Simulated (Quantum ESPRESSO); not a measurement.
## InP (F-43m): potentials for phonons

Wanted: the same phonon run on InP (F-43m) at several levels.

Program: Quantum ESPRESSO 7.5. Level of theory: DFT LDA, scalar-relativistic, plane waves, PseudoDojo norm-conserving pseudopotentials. Results are calculated unless marked as measured.

**What experiment says.**

“Universal growth of ultra-thin III–V semiconductor single crystals” (2020, pmc:7414113) reports for InP, zinc blende, by Raman, 532 nm excitation (bulk InP reference crystal): Raman mode (TO, bulk) 306 cm⁻¹ [bulk reference spectrum shown in the supplement; assignment to TO implied by order].

Most raw output is cut from this account.

The database entry behind the starting cell differs from later determinations by our own check (0.1 to 0.3 % short, probably kX units), so it need not match the best structure at ambient conditions.

## Step 1: Starting point

The structure is cubic, space group F-43m (No. 216). The conventional cell has a = 5.861 Å, b = 5.861 Å, c = 5.861 Å, α = 90.00°, β = 90.00°, γ = 90.00°. In has 4 P at 2.54 Å nearest. Nearest to P lie 4 In at 2.54 Å. Farther neighbours are not listed.

## Step 2: A first look

A cheap run with smearing and empty bands tells whether the crystal has a gap, which decides between fixed occupations and smearing later on.

File probe.in:

```
&CONTROL
  calculation = 'scf'
  prefix      = 'x'
  outdir      = './tmp'
  pseudo_dir  = './pseudo'
  tprnfor     = .true.
  tstress     = .true.
  verbosity   = 'high'
/
&SYSTEM
  ibrav       = 0
  nat         = 2
  ntyp        = 2
  ecutwfc     = 70.0
  occupations = 'smearing'
  smearing    = 'gaussian'
  degauss     = 0.01
/
&ELECTRONS
  conv_thr         = 1.0d-07
  mixing_beta      = 0.7
  electron_maxstep = 100
/
ATOMIC_SPECIES
 In    114.8180  In.upf
 P      30.9738  P.upf
CELL_PARAMETERS angstrom
    -2.930500000    0.000000000    2.930500000
     0.000000000    2.930500000    2.930500000
    -2.930500000    2.930500000    0.000000000
ATOMIC_POSITIONS crystal
 In     0.000000000   0.000000000   0.000000000
 P      0.250000000   0.250000000   0.250000000
K_POINTS automatic
 6 6 6 0 0 0
```

Command:

```
$ OMP_NUM_THREADS=1 mpirun -n 16 pw.x -nk 16 -in probe.in > probe.out
```

Wall time 2 s (16 MPI ranks of Intel Xeon 6975P-C (Granite Rapids), shared host); 26 s of CPU time.

This step gave:

```
volume per atom   : 25.17 Å³
pressure          : -1.391 GPa
gap on the k-mesh : 0.4830 eV
```

A gap of 0.48 eV opens on this mesh, so the crystal is taken as an insulator; the start stands at -1.4 GPa.

## Step 3: Relaxation

The harmonic expansion starts where the forces on the atoms vanish, and stress shifts the frequencies, so cell and atoms are relaxed with tight thresholds.

File relax.in:

```
&CONTROL
  calculation   = 'vc-relax'
  prefix        = 'x'
  outdir        = './tmp'
  pseudo_dir    = './pseudo'
  tprnfor       = .true.
  tstress       = .true.
  forc_conv_thr = 2.0d-05
  etot_conv_thr = 1.0d-07
  nstep         = 40
/
&SYSTEM
  ibrav       = 0
  nat         = 2
  ntyp        = 2
  ecutwfc     = 70.0
  occupations = 'fixed'
  nbnd        = 11
/
&ELECTRONS
  conv_thr         = 1.0d-11
  mixing_beta      = 0.7
  electron_maxstep = 100
/
&IONS
/
&CELL
  press_conv_thr = 0.2
/
ATOMIC_SPECIES
 In    114.8180  In.upf
 P      30.9738  P.upf
CELL_PARAMETERS angstrom
    -2.930500000    0.000000000    2.930500000
     0.000000000    2.930500000    2.930500000
    -2.930500000    2.930500000    0.000000000
ATOMIC_POSITIONS crystal
 In     0.000000000   0.000000000   0.000000000
 P      0.250000000   0.250000000   0.250000000
K_POINTS automatic
 12 12 12 0 0 0
```

Command:

```
$ OMP_NUM_THREADS=1 mpirun -n 16 pw.x -nk 16 -in relax.in > relax.out
```

Elapsed: 19 s, on 16 MPI ranks; 4.8 min of CPU time.

Step by step:

```tsv
step	energy less that of the first step (eV)	largest force (eV/Å)	pressure (GPa)	volume (Å³)
1	0.0000	0.0000	-1.34	50.33
2	-0.0024	0.0000	-0.89	49.99
3	-0.0041	0.0000	-0.18	49.48
4	-0.0042	0.0000	0.00	49.35
5	-0.0042	0.0000	0.00	49.35
6	-0.0041	0.0000	0.00	49.35
```

```tsv
conventional cell, symmetrised	before	after	change
a (Å)	5.861	5.823	-0.7 %
b (Å)	5.861	5.823	-0.7 %
c (Å)	5.861	5.823	-0.7 %
volume (Å³/atom)	25.17	24.68	-1.9 %
```

The relaxed structure:

```
CELL_PARAMETERS angstrom
-2.91134 0.00000 2.91134
0.00000 2.91134 2.91134
-2.91134 2.91134 0.00000
ATOMIC_POSITIONS crystal
In 0.00000 0.00000 0.00000
P 0.25000 0.25000 0.25000
```

The last row of the table of steps is pw.x's closing run on a basis chosen anew for the final cell, so its energy can jump.

Read from the output:

```
volume per atom   : 24.68 Å³
pressure          : -0.001 GPa
gap on the k-mesh : 0.5948 eV
```

The volume changes by -1.9 % from the cell with which this run began.

## Step 4: Self-consistent run for the response

The response is built on this ground state, so it is converged far tighter than an energy would need. With a gap, occupations are fixed, which also allows the response to an electric field.

File scf.in:

```
&CONTROL
  calculation = 'scf'
  prefix      = 'x'
  outdir      = './tmp'
  pseudo_dir  = './pseudo'
  tprnfor     = .true.
  tstress     = .true.
/
&SYSTEM
  ibrav       = 0
  nat         = 2
  ntyp        = 2
  ecutwfc     = 70.0
  occupations = 'fixed'
  nbnd        = 11
/
&ELECTRONS
  conv_thr         = 1.0d-12
  mixing_beta      = 0.7
  electron_maxstep = 100
/
ATOMIC_SPECIES
 In    114.8180  In.upf
 P      30.9738  P.upf
CELL_PARAMETERS angstrom
    -2.911342492    0.000000000    2.911342492
     0.000000000    2.911342492    2.911342492
    -2.911342492    2.911342492    0.000000000
ATOMIC_POSITIONS crystal
 In     0.000000000   0.000000000   0.000000000
 P      0.250000000   0.250000000   0.250000000
K_POINTS automatic
 12 12 12 0 0 0
```

Command:

```
$ OMP_NUM_THREADS=1 mpirun -n 16 pw.x -nk 16 -in scf.in > scf.out
```

Wall time 6.2 s (16 MPI ranks).

The cell stands at -0.001 GPa, close enough for phonons.

## Step 5: Linear response at Γ

At q = 0 one unit cell holds all displacements; symmetry groups them into irreducible representations that are solved one by one. The response to a field gives ε∞ and the Born charges, which polar modes need.

File ph.in:

```
phonons
&INPUTPH
  prefix = 'x'
  outdir = './tmp'
  fildyn = 'g.dyn'
  tr2_ph = 1.0d-18
  epsil  = .true.
/
0.000000000000 0.000000000000 0.000000000000
```

Command:

```
$ OMP_NUM_THREADS=1 mpirun -n 16 ph.x -nk 16 -in ph.in > ph.out
```

Elapsed: 78 s, on 16 MPI ranks; 21 min of CPU time.

Read from the output:

```yaml
miss_of_the_charge_sum_rule: 0.02276 e
largest_acoustic_frequency_at_the_zone_centre_before_the_sum_rule: -0.63 cm⁻¹
highest_optical_zone_centre_mode_no_lo_to_term: 304.2 cm⁻¹
lowest_optical_zone_centre_mode: 304.2 cm⁻¹
mean_high_frequency_dielectric_constant: 13.17
largest_born_charge_in_size_third_of_the_trace: 2.492 e
```

Born charge (rows field, columns displacement), before the sum rule (e), principal values of the symmetric part by kind of site:

```tsv
atom	atoms with these values	low	middle	high	mean
In1	1	2.47	2.47	2.47	2.47
P2	1	-2.49	-2.49	-2.49	-2.49
```

In full for P2:

```
-2.49  0.00  0.00
 0.00 -2.49  0.00
 0.00  0.00 -2.49
```

High-frequency dielectric tensor:

```
13.17  0.00  0.00
 0.00 13.17  0.00
 0.00  0.00 13.17
```

The acoustic modes at Γ come out as far as 0.6 cm⁻¹ from zero, where they should vanish, a small numerical error; the Born charges miss their sum rule by 0.023 e, which is fair.

## Step 6: Zone-centre analysis

A rigid shift of the crystal must cost nothing, but grids and finite bases break this; the acoustic sum rule is imposed before the matrix is diagonalised again. With Born charges the intensities follow, and the static dielectric tensor.

File dynmat.in:

```
&INPUT
  fildyn = 'g.dyn'
  asr    = 'simple'
  fileig = 'dynmat.eig'
  lperm  = .true.
/
```

Command:

```
$ dynmat.x -in dynmat.in > dynmat.out
```

Elapsed: 0.67 s, on 1 thread.

Numbers from this step:

- mean static dielectric constant: 15.89

Unit eigenvectors of the mass-weighted matrix after the sum rule; no LO-TO term. The modes at Γ (shares of kinetic energy by element, %):

```tsv
mode	frequency (cm⁻¹)	symmetry	In %	P %
1	0.0	acoustic	79	21
2	0.0	acoustic	79	21
3	0.0	acoustic	79	21
4	304.2	T2	21	79
5	304.2	T2	21	79
6	304.2	T2	21	79
```

Displacements in mode 5 (304.2 cm⁻¹), the largest set to 1:
```
In1  0.00  0.00 -0.27
P2   0.00  0.00  1.00
```

Degenerate modes summed, no LO-TO term. Lines of the infrared spectrum (strongest = 100):

```tsv
position (cm⁻¹)	lines merged	label	IR intensity, relative
304	3	T2	100
```

Static dielectric tensor (ions relaxed, fixed cell):

```
15.89  0.00  0.00
 0.00 15.89  0.00
 0.00  0.00 15.89
```

The rule moves no optical mode by more than 0.1 cm⁻¹.

## Step 7: The LO-TO splitting (1 0 0)

A longitudinal polar mode sets up a macroscopic field that stiffens it; the term hangs on the direction from which q goes to zero.

File dynmat.in:

```
&INPUT
  fildyn = 'g.dyn'
  asr    = 'simple'
  fileig = 'dynmat.eig'
  q(1)   = 1.0
  q(2)   = 0.0
  q(3)   = 0.0
/
```

Command:

```
$ dynmat.x -in dynmat.in > dynmat.out
```

Elapsed: 0.69 s, on 1 thread.

This step gave:

```
highest mode moved by the LO-TO term : 334.1 cm⁻¹
```

Zone-centre frequencies as printed; negative means imaginary. Modes:

```tsv
mode	frequency (cm⁻¹)
1	0
2	0
3	0
4	304.2
5	304.2
6	334.1
```

The field moves one mode, from 304 to 334 cm⁻¹; the others stay.

## Step 8: Relaxing the cell and atoms, LDA, JTH PAW

Each level has its own equilibrium cell, and frequencies belong to that cell.

The potential files change with the level, under the same file names as before.

This step: DFT LDA, scalar-relativistic, plane waves, JTH PAW pseudopotentials (Quantum ESPRESSO 7.5).

relax.in: that of step 3 with these lines changed.

```diff
@@ -15,3 +15,4 @@
   ntyp        = 2
-  ecutwfc     = 70.0
+  ecutwfc     = 40.0
+  ecutrho     = 200.0
   occupations = 'fixed'
@@ -33,5 +34,5 @@
 CELL_PARAMETERS angstrom
-    -2.930500000    0.000000000    2.930500000
-     0.000000000    2.930500000    2.930500000
-    -2.930500000    2.930500000    0.000000000
+    -2.911342492    0.000000000    2.911342492
+     0.000000000    2.911342492    2.911342492
+    -2.911342492    2.911342492    0.000000000
 ATOMIC_POSITIONS crystal
```

Command:

```
$ OMP_NUM_THREADS=1 mpirun -n 16 pw.x -nk 16 -in relax.in > relax.out
```

Wall time 7.3 s (16 MPI ranks); 1.8 min of CPU time.

Step by step:

```tsv
step	energy less that of the first step (eV)	largest force (eV/Å)	pressure (GPa)	volume (Å³)
1	0.0000	0.0000	-0.30	49.35
2	-0.0001	0.0000	-0.18	49.28
3	-0.0002	0.0000	-0.01	49.17
4	-0.0002	0.0000	0.00	49.16
5	0.0003	0.0000	-0.01	49.16
```

```tsv
conventional cell, symmetrised	before	after	change
a (Å)	5.823	5.815	-0.1 %
b (Å)	5.823	5.815	-0.1 %
c (Å)	5.823	5.815	-0.1 %
volume (Å³/atom)	24.68	24.58	-0.4 %
```

Final coordinates:

```xyz
2
Lattice="-2.9075 0.0000 2.9075 0.0000 2.9075 2.9075 -2.9075 2.9075 0.0000" Properties=species:S:1:pos:R:3 pbc="T T T"
In    0.0000    0.0000    0.0000
P    -1.4538    1.4538    1.4538
```

Numbers from this step:

```
volume per atom   : 24.58 Å³
pressure          : -0.01400 GPa
gap on the k-mesh : 0.5916 eV
```

The volume changes by -0.4 % from the cell with which this run began.

## Step 9: Ground state, LDA, JTH PAW

scf.in: that of step 4 with these lines changed.

```diff
@@ -12,3 +12,4 @@
   ntyp        = 2
-  ecutwfc     = 70.0
+  ecutwfc     = 40.0
+  ecutrho     = 200.0
   occupations = 'fixed'
@@ -25,5 +26,5 @@
 CELL_PARAMETERS angstrom
-    -2.911342492    0.000000000    2.911342492
-     0.000000000    2.911342492    2.911342492
-    -2.911342492    2.911342492    0.000000000
+    -2.907534430    0.000000000    2.907534430
+     0.000000000    2.907534430    2.907534430
+    -2.907534430    2.907534430    0.000000000
 ATOMIC_POSITIONS crystal
```

Command:

```
$ OMP_NUM_THREADS=1 mpirun -n 16 pw.x -nk 16 -in scf.in > scf.out
```

Wall time 3.7 s (16 MPI ranks).

## Step 10: Linear response at Γ, LDA, JTH PAW

It starts from a fresh copy of the ground state of step 9.

ph.in is that of step 5.

Command:

```
$ OMP_NUM_THREADS=1 mpirun -n 16 ph.x -nk 16 -in ph.in > ph.out
```

Wall time 32 s (16 MPI ranks).

Read from the output:

```
miss of the charge sum rule                                       : 0.01501 e
largest acoustic frequency at the zone centre before the sum rule : 1.64 cm⁻¹
highest optical zone-centre mode (no LO-TO term)                  : 305.8 cm⁻¹
lowest optical zone-centre mode                                   : 305.8 cm⁻¹
mean high-frequency dielectric constant                           : 13.26
largest Born charge in size (third of the trace)                  : 2.498 e
```

Born charge (rows field, columns displacement), before the sum rule (e), principal values of the symmetric part by kind of site:

```tsv
atom	atoms with these values	low	middle	high	mean
In1	1	2.48	2.48	2.48	2.48
P2	1	-2.50	-2.50	-2.50	-2.50
```

In full for P2:

```
-2.50  0.00  0.00
 0.00 -2.50  0.00
 0.00  0.00 -2.50
```

The acoustic modes at Γ come out as far as 1.6 cm⁻¹ from zero, where they should vanish, a small numerical error; the Born charges miss their sum rule by 0.015 e, which is good.

## Step 11: Modes with the sum rule, LDA, JTH PAW

File dynmat.in:

```
&INPUT
  fildyn = 'g.dyn'
  asr    = 'simple'
  fileig = 'dynmat.eig'
  lperm  = .true.
/
```

Command:

```
$ dynmat.x -in dynmat.in > dynmat.out
```

The job ended after 0.66 s (1 thread).

This step gave:

| Property | Result |
| --- | --- |
| mean static dielectric constant | 15.98 |

Unit eigenvectors of the mass-weighted matrix after the sum rule; no LO-TO term. The modes at Γ (shares of kinetic energy by element, %):

```tsv
mode	frequency (cm⁻¹)	symmetry	In %	P %
1	0.0	acoustic	79	21
2	0.0	acoustic	79	21
3	0.0	acoustic	79	21
4	305.8	T2	21	79
5	305.8	T2	21	79
6	305.8	T2	21	79
```

With LDA and JTH PAW the highest optical mode lies at 306 cm⁻¹, +0.5 % from the first level, in a cell 0.4 % smaller.

## Step 12: The ladder

Simple sum rule. Levels:

```tsv
functional	potentials	ecutwfc (Ry)	k mesh	volume (Å³/atom)	pressure (GPa)	gap (eV)	optical mode 1 (cm⁻¹)	optical mode 2 (cm⁻¹)	optical mode 3 (cm⁻¹)	mean ε∞	CPU time (s)
LDA	PseudoDojo norm-conserving	70	12x12x12	24.68	0	0.595	304.2	304.2	304.2	13.17	1335
LDA	JTH PAW	40	12x12x12	24.58	-0.01	0.592	305.8	305.8	305.8	13.26	556.7
```

## Step 13: Summary of results

```json
{
 "space group after relaxation": "F-43m",
 "volume per atom": "24.7 Å³",
 "gap on the k-mesh": "0.595 eV",
 "highest optical zone-centre mode (no LO-TO term)": "304.2 cm⁻¹",
 "highest mode moved by the LO-TO term (probably not converged in the k mesh)": "334.1 cm⁻¹",
 "mean high-frequency dielectric constant (probably not converged in the k mesh)": "13.2",
 "largest Born charge in size (third of the trace) (probably not converged in the k mesh)": "2.49 e",
 "mean static dielectric constant (probably not converged in the k mesh)": "15.9",
 "imaginary optical modes at the zone centre, first level (no q mesh in this session)": "none",
 "highest listed optical mode, LDA with PseudoDojo NC": "304.2 cm⁻¹",
 "highest listed optical mode, LDA with JTH PAW": "305.8 cm⁻¹"
}
```

**Reading.** Counted from their means, the levels span 0.4 % in volume and 0.5 % in the highest listed mode, with one functional throughout. Left out of this account: PBE+D3(BJ) with GBRV ultrasoft, since it is gradient-corrected and no frozen-mode check or second program bears its response out; PBE with PseudoDojo NC, since it is gradient-corrected and no frozen-mode check or second program bears its response out; Wu-Cohen GGA with GBRV ultrasoft, since it is gradient-corrected and no frozen-mode check or second program bears its response out; vdW-DF-cx with GBRV ultrasoft, since it is gradient-corrected and no frozen-mode check or second program bears its response out. What is said of the levels holds for those shown. At the LDA level the optical modes of InP (F-43m) at the zone centre (no LO-TO term) lie at 304 cm⁻¹. Along the directions run, the highest mode that the macroscopic field moves lies at 334 cm⁻¹. Lattice motion raises the mean dielectric constant from 13.17 to 15.89. ε∞, the Born charges and what follows from them are probably not converged in the k mesh. The Lyddane-Sachs-Teller relation holds: (ωLO/ωTO)² is 1.21 and ε₀/ε∞ is 1.21. These are harmonic frequencies at zero temperature: anharmonic shifts and linewidths and thermal expansion are left out.

Computed beside measured:

| quantity | measured | LDA PseudoDojo norm-conserving, Quantum ESPRESSO | LDA JTH, Quantum ESPRESSO |
| --- | --- | --- | --- |
| Raman mode, TO, bulk (cm⁻¹) | 306 | 304 (-0.6 %) | 306 (-0.1 %) |

Measured values from pmc:7414113 (2020).

How well it matches: The Raman mode is off by -0.6 % at LDA PseudoDojo norm-conserving, Quantum ESPRESSO: good agreement. Of the levels listed, nearest comes LDA JTH, Quantum ESPRESSO (-0.1 %). The grades are ours: good and fair within 3 and 7 % for the Raman mode. Zero-point motion and thermal expansion are not in the computed Raman mode. Limits of convergence are named above.

[Host names and launcher messages were left out of these logs when they were recorded.]

[Logs are printed without paths, hosts, clocks, repeated set-up lines and the standing remarks that a program may print on its own settings, such as how far it seeks lower states.]

[Hosts, paths, dates, database ids (printed as entryN), source tags and the programs' standing remarks are cut or masked in the printed files.]
